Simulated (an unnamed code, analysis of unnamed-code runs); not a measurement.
# Ca_B (0) in a 64-atom cell of BN (F-43m), part 2 of 3

Wanted: the geometry of Ca_B at charge 0 in BN (F-43m), and the states that it brings. We take a cell of 64 host atoms with 1 B taken out and 1 Ca put in.

unnamed code; plane-wave PAW DFT, r2SCAN; relaxation and single points of a defect supercell.

So far: The structure; Geometry, r2SCAN.

### Step 3. Single point

Level of this step: plane-wave PAW DFT, r2SCAN; single point of a neutral defect supercell on the structure relaxed with r2SCAN (unnamed code).

Defect states can disperse in a cell of this size, so the energy is taken again at a 2×2×2 shifted mesh, on the relaxed structure. This run also reports how far each state near the gap is spread, and the spin density at the nuclei.

The sampling is now a 2×2×2 shifted mesh.

Contents of q0_M1.point/input.yaml:

```yaml
crystal:
  checkpoint: "../q0_M1.relax_smeared.run"
  host: checkpoint
basis:
  ecutwfc: 500
  xc_grid: 2
hamiltonian:
  xc: r2scan
kpoints:
  mp_grid: { grid: [2, 2, 2], shift: [0.5, 0.5, 0.5] }
magnetization:
  spin_polarized: true
  initial_magnetization: 1
  spin_locking: { lock_magnetization: hard }
scf:
  occupations: { method: fermi_dirac, width: 0.01 }
  max_iter: 100
output:
  forces: true
  eigenvalues: true
  charged_corrections:
    epsilon: 4.61
    static_epsilon: 6.79
    defect_position: [0.5, 0.5, 0.5]
  eigenstates: { localisation: true }
  populations: true
  efg: {}
  band_densities: [{ bands: [v1, v1] }, { bands: [c1, c1] }]
  write_density: true
  write_potential: true
  volumetric_format: npy
  elf: true
checkpoint:
  read: "../q0_M1.relax_smeared.run"
  write: "../q0_M1.point.run"
  compress: false
  write_wavefunctions: false
  write_every: 100000
```

The run is started by

```bash
$ dft run input.yaml --threads 4 --pin off --max-ram 8478MiB --backend cpu --events-out ev --progress --plain --runs-dir out
```

Numbers of over 12 decimals in the logs are rounded to 6 here.

What it wrote:

```text
[...]
crystal.checkpoint: the structure is that of <dir>, a `relax` run, at its step 17: its result, under r2scan at a charge of 0 e; 64 atoms read, 0 with a starting moment; crystal.structure_sha256 for this input is
[...]
Crystal: 64 atoms, lattice volume = 376.283 Å³
Basis set: ecut = 500 eV, 9627 PW (Γ), exchange–correlation on 108×108×108 points (8 copies of the dense FFT grid, shifted against one another)
Bands: 196, of which v1, the nominal top of the filled ones, is band 132 counted from 1 (131 counted from 0)
Symmetry: 1 space group operations
[...]
k-points: 4 of 8 (time reversal used)
[...]
Stability of the state it starts from, as read at its close in the collinear treatment: not read, because the mixer in use, unlike msr1, does not test its closes by its own steps (another_mixer); its run was given moments
Starting moments: Σ|m| = 1 μB on 64 of 64 sites; this step starts from the density that it was given
[...]
SCF iter  10: F=-19061.627417 eV  HF=-19061.627417 eV  |F-HF|=1.03e-9  |Δ(HF+E_count)|=   1.39e-7  Δρ=1.51e-6 (↑1.51e-6 ↓1.44e-6)  dr2=1.72e-8  dr2_τ=3.34e-10  dr2_m=6.48e-10  M=1.000 μB ∫|m|=1.172 μB  ethr=3.80e-11  ⟨swp⟩=12.5  Hψ=9649  notcnv=0
SCF 1 converged in 10 iterations: F = -19061.627417 eV  dr2 = 1.72e-8
[...]
this state was not tested for a lower state beside it, because the mixer in use, unlike msr1, does not test its closes by its own steps (another_mixer; see scf.mixing.algorithm and scf.lower_state_search)
SCF converged after 10 iterations
Magnetization: 1.0000 μB (132.0000 up, 131.0000 down)
Absolute magnetization: 1.1751 μB (∫|ρ↑−ρ↓|, with the PAW one-centre terms)
[...]
Per-site moments (μB) at R_I (Å): [(-0.000228686, 0.642568), (-9.178389059592336e-5, 0.639955), (-0.000468131, 0.638565), [... 61 left out ...]
Free energy (F): -19061.627417 eV
[...]
Internal energy: -19061.627417 eV  (E = F + TS)
E sigma→0 (E₀):  -19061.627417 eV
Entropy (-TS):   -0.000000 eV (-0.000 meV/atom)
Fermi energy:    12.282836 (↑ 14.718390, ↓ 12.282836) eV
[...]
--- Forces (eV/Å), atoms counted from 1 ---
  atom   1  B     -0.01812925     0.01952598    -0.01895917
  atom   2  B      0.00786890     0.04162920    -0.04176440
  [... 5 atoms left out ...]
  atom   8  N      0.00354304     0.10767417    -0.10711333
  [... 3 atoms left out ...]
  atom  12  B     -0.02105443    -0.05617274     0.01721489
  [... 6 atoms left out ...]
  atom  19  B     -0.02115576    -0.01696949     0.05659972
  [... 11 atoms left out ...]
  atom  31  N     -0.01944798     0.00848796    -0.01475832
  [... 10 atoms left out ...]
  atom  42  B      0.05319650     0.02229298     0.02031088
  [... 3 atoms left out ...]
  atom  46  N     -0.09786001    -0.01095669    -0.09978178
  [... 3 atoms left out ...]
  atom  50  B      0.04707446    -0.01893439    -0.02153853
  [... 2 atoms left out ...]
  atom  53  N     -0.09912321     0.10207318     0.00959771
  [... 3 atoms left out ...]
  atom  57  Ca    -0.01349048     0.01680718    -0.01706474
  [... 1 atom left out ...]
  atom  59  B      0.01766631     0.02118304     0.05319181
  [... 5 atoms left out ...]
  max |Σ_I F_I| component: 3.04e-3 eV/Å
--- PAW observables at the nuclei: V_zz in 10²¹ V/m², potentials from the cell's mean, atoms counted from 1 ---
  [... 14 lines on atoms farther from the defect left out ...]
  atom   8  N  V_zz =    -7.791975   η = 0.0371   by run symmetry: allowed
            electrostatic potential = -520.321331 V   contact ρ = 1407.676921 e/Å³   contact ρ_s (e/Å³): all electrons +0.034174, valence +0.081582
  [... 6 lines on atoms farther from the defect left out ...]
  atom  12  B  V_zz =    +0.624359   η = 0.6075   by run symmetry: allowed
[...]
atom  19  B  V_zz =    +0.624913   η = 0.6059   by run symmetry: allowed
[...]
atom  31  N  V_zz =    +1.463923   η = 0.0082   by run symmetry: allowed
[...]
atom  42  B  V_zz =    +0.626359   η = 0.6239   by run symmetry: allowed
[...]
atom  46  N  V_zz =    -7.812029   η = 0.0357   by run symmetry: allowed
[...]
atom  50  B  V_zz =    +0.628133   η = 0.6179   by run symmetry: allowed
[...]
atom  53  N  V_zz =    -7.807611   η = 0.0359   by run symmetry: allowed
[...]
atom  57  Ca V_zz =    +2.168389   η = 0.0400   by run symmetry: allowed
[...]
atom  59  B  V_zz =    +0.624854   η = 0.6277   by run symmetry: allowed
[...]
--- Band table (eV; the first three rows and the last of 8) ---
[...]
[... further k-points left out ...]
--- Löwdin populations: 64 sites ---
  site symbol       q [e]    m [muB]
     0      B      2.6378    -0.0008
     1      B      2.6401    -0.0004
  [... 5 atoms left out ...]
     7      N      5.5710     0.0404
  [... 3 atoms left out ...]
    11      B      2.6851    -0.0019
  [... 6 atoms left out ...]
    18      B      2.6851    -0.0019
  [... 11 atoms left out ...]
    30      N      5.3312     0.6091
  [... 10 atoms left out ...]
    41      B      2.6848    -0.0017
  [... 3 atoms left out ...]
    45      N      5.5722     0.0372
  [... 3 atoms left out ...]
    49      B      2.6849    -0.0017
  [... 2 atoms left out ...]
    52      N      5.5719     0.0378
  [... 3 atoms left out ...]
    56     Ca      8.0767     0.0261
  [... 1 atom left out ...]
    58      B      2.6846    -0.0017
  [... 5 atoms left out ...]
  spilling = 0.005178 (of n_electrons = 263.000000)
--- Band densities, each state counted as filled ---
  window                                       electrons  max residual (eV)  cut levels
  bands: [v1, v1]                    1.000000 + 1.000000             8.5e-5           0
  bands: [c1, c1]                    1.000000 + 1.000000             1.4e-4           0
```

It took 1.9 min on 4 threads of Arm Neoverse V2, shared host; peak memory 2.4 GiB; 7.3 min of CPU time.

Reading the cycles: dr2 is the Hartree energy of the density residual (eV), the measure of convergence; HF is the Harris–Foulkes estimate of the energy, which meets the free energy F at convergence.

Under r2SCAN at a 2×2×2 shifted mesh the largest force component on this structure is 0.19 eV/Å, so it isn't at rest in these settings.

From eigenstates.tsv, first k-point; energies on the run's zero. The participation number counts the atoms that a state is spread over, of 64; bands count from 0.

```csv
spin,band,energy (eV),occupation,participation,largest share on,share
down,125,10.277,1.00,42.8,N47,0.04
down,126,10.894,1.00,43.8,N37,0.04
down,127,10.957,1.00,45.0,N63,0.05
down,128,11.411,1.00,9.2,N46,0.20
down,129,11.988,1.00,4.4,N8,0.46
down,130,12.064,1.00,8.0,N46,0.23
down,131,12.622,0.00,5.4,N31,0.40
down,132,17.462,0.00,54.7,Ca57,0.05
down,133,17.565,0.00,56.3,Ca57,0.05
down,134,17.626,0.00,54.0,Ca57,0.05
down,135,18.765,0.00,36.3,Ca57,0.12
up,126,10.402,1.00,9.8,N31,0.29
up,127,10.868,1.00,43.4,N37,0.04
up,128,10.952,1.00,41.3,N46,0.05
up,129,11.677,1.00,10.3,N8,0.25
up,130,11.966,1.00,9.2,N8,0.27
up,131,11.977,1.00,8.2,N46,0.23
up,132,17.419,0.00,53.4,Ca57,0.06
up,133,17.554,0.00,55.9,Ca57,0.05
up,134,17.607,0.00,53.7,Ca57,0.05
up,135,18.729,0.00,35.3,Ca57,0.12
up,136,18.824,0.00,38.5,Ca57,0.11
```

Under r2SCAN at the first k-point of a 2×2×2 shifted mesh, the highest filled state is spin down, spread over 8 of 64 atoms, and the lowest empty one, 0.56 eV above it, is spin down, spread over 5 of 64 atoms.

Löwdin populations of the atoms near the centre, and their excess over far atoms of the same element, which can also hold differences between inequivalent host sites (the log counts sites from 0):

```csv
atom,distance from the centre (Å),electrons,excess
Ca57,0.15,8.077,-
N46,1.90,5.572,0.258
N8,1.90,5.571,0.257
N53,1.91,5.572,0.258
N31,2.07,5.331,0.017
B12,2.59,2.685,0.040
B42,2.59,2.685,0.040
B19,2.60,2.685,0.040
```

The largest moments in the atoms' spheres: N31 0.37, Ca57 0.05, N32 0.04, N29 0.04, N30 0.04, N8 0.02 μB.

Isotropic hyperfine couplings from the contact spin densities (Fermi contact term with core polarisation, no dipolar part), the largest:

```csv
atom,isotope,distance from the centre (Å),contact spin density (e/Å³),A (MHz)
N31,14N,2.07,0.935,44.7
B28,11B,2.64,-0.0798,-17.0
B27,11B,2.64,-0.0798,-17.0
B58,11B,2.65,-0.0794,-16.9
Ca57,43Ca,0.15,0.371,-16.6
N32,14N,4.00,0.144,6.9
N29,14N,4.00,0.144,6.9
N30,14N,4.00,0.143,6.9
B19,11B,2.60,-0.00885,-1.9
B12,11B,2.59,-0.00883,-1.9
```

Spin density in the ac plane at fractional y = 0.500, through the centre, with atoms of B and Ca within 0.45 Å of it.

Values in units of 1e-2 e/Å³, 11 rows by 16 columns, each cell a mean:
```
 0.5  0.3  0.0  0.1  0.0  0.0  0.0  0.0  0.0  0.0  0.0  0.0  0.0  0.0  0.0  0.1
 0.0  0.0  0.6  0.5 -0.1  0.0  0.1  0.0  0.0  0.0  0.1  0.0  0.0  0.0  0.0  0.0
 0.0  0.1  0.2 -0.1 -0.6 -0.6 -0.1  0.0  0.0  0.0  0.0  0.0  0.0  0.0  0.0  0.0
 0.0  0.0  0.0 -0.2 -0.8  0.0  0.5  0.0  0.2  0.3  0.2  0.0  0.0  0.0  0.0  0.0
 0.0  0.0  0.1  0.0  0.0  0.3  0.2  1.5  1.7  0.4  0.2  0.1  0.0  0.0  0.0  0.0
 0.0  0.0  0.0  0.0  0.0  0.1  1.2  2.3  6.8  3.2  0.0  0.0  0.0  0.0  0.0  0.0
 0.0  0.0  0.0  0.0  0.0  0.3  0.5  0.2  1.9  0.8 -0.1  0.0  0.0  0.0  0.0  0.0
 0.0  0.0  0.1  0.0 -0.1  0.0  0.1  0.0  0.0 -0.1 -0.1  0.0  0.0  0.0  0.0  0.0
 0.0  0.0  0.0  0.0  0.0  0.0  0.0  0.0  0.0  0.0  0.0  0.0  0.1  0.1  0.0  0.0
 0.0  0.0  0.1  0.1  0.0  0.0  0.0  0.0  0.0  0.0  0.0  0.0  0.1  0.0  0.0  0.2
 0.1  0.2  0.0  0.0  0.0  0.0  0.0  0.0  0.0  0.0  0.0  0.0  0.0  0.0  0.2  0.3
```
Columns run along a (7.2 Å), rows up along c (7.2 Å). Atoms in or near the plane, at fractional coordinates: B at (0.00, 0.00), B at (0.25, 0.24), B at (0.00, 0.50), B at (0.24, 0.76), B at (0.50, 0.00), B at (0.76, 0.24), Ca at (0.49, 0.51), B at (0.76, 0.75).

Valence density in the ac plane at fractional y = 0.500, through the centre, with atoms of B and Ca within 0.45 Å of it. It is the smooth field of the valence electrons, not physical close to the nuclei.

Ten steps, logarithmic in the rise over the least value, from '0' (0.1 e/Å³) to '9' (6.0 e/Å³), each cell a mean:
```
45431123554543112355
45443234554544323455
34444445433444444443
12455554322245555432
01344454200134445421
12455443200134545431
23455443222234445443
44543323577533334444
55432114799742112455
45421015899851001344
45431014799741002355
45443223566532223455
34444433333233444443
12455544210134555432
01344454200134445421
12355454311234545431
23455454432345545443
44444344444444334444
55432124555543212455
45421013444542101344
```
Columns run along a (7.2 Å), rows up along c (7.2 Å). Atoms in or near the plane, at fractional coordinates: B at (0.00, 0.00), B at (0.25, 0.24), B at (0.00, 0.50), B at (0.24, 0.76), B at (0.50, 0.00), B at (0.76, 0.24), Ca at (0.49, 0.51), B at (0.76, 0.75).

Electrostatic potential energy in the ac plane at fractional y = 0.500, through the centre, with atoms of B and Ca within 0.45 Å of it. With pseudopotentials it is smooth inside the atoms' cores, unlike the true potential.

Values in eV, 11 rows by 16 columns, each cell a mean:
```
-24  -1  11  13  13  12   7 -17 -25  -2  11  13  14  12   6 -16
 11  11   8  -4  -6   6  10  11  11  11   9   1  -4   6  11  11
 14  12   0 -40 -43  -7  11  13  14  13   5 -30 -46 -15  10  14
 13  12   8  -4  -6   6   9   7   7  10   9  -3 -11   3  11  12
-14   2  11  13  12   9  -5 -28 -29  -6  10  13  13  12   8  -7
-44 -11  11  14  13   9 -13 -42 -43 -14   9  14  14  13   3 -33
 -1   7  11  11  11  11   6  -4  -4   6  12  12  11  11  10   3
 14  13   6 -17 -23   0  12  13  13  13   8 -13 -25  -3  11  13
 14  13   4 -31 -38  -7  11  14  14  13   6 -25 -40 -11  10  14
  6   9  10   7   6   9  10   8   6  10  10   8   6   9  10   7
-38  -8  11  14  14  13   5 -28 -39  -8  11  14  14  13   4 -28
```
Columns run along a (7.2 Å; values clipped at the 3rd and 97th percentile), rows up along c (7.2 Å). Atoms in or near the plane, at fractional coordinates: B at (0.00, 0.00), B at (0.25, 0.24), B at (0.00, 0.50), B at (0.24, 0.76), B at (0.50, 0.00), B at (0.76, 0.24), Ca at (0.49, 0.51), B at (0.76, 0.75).

(Continued in part 3 of 3.)

[Logs are printed without paths, hosts, clocks, repeated set-up lines and the standing remarks that a program may print on its own settings, such as how far it seeks lower states.]

[Hosts, paths, dates, database ids (printed as entryN), source tags and the programs' standing remarks are cut or masked in the printed files.]

[A defect's name tells the site on which it was built; relaxed atoms can leave that site.]

[For some hosts the program warned that the k-mesh of the response run may be too coarse for force constants and the static dielectric constant; such warnings are not shown here.]
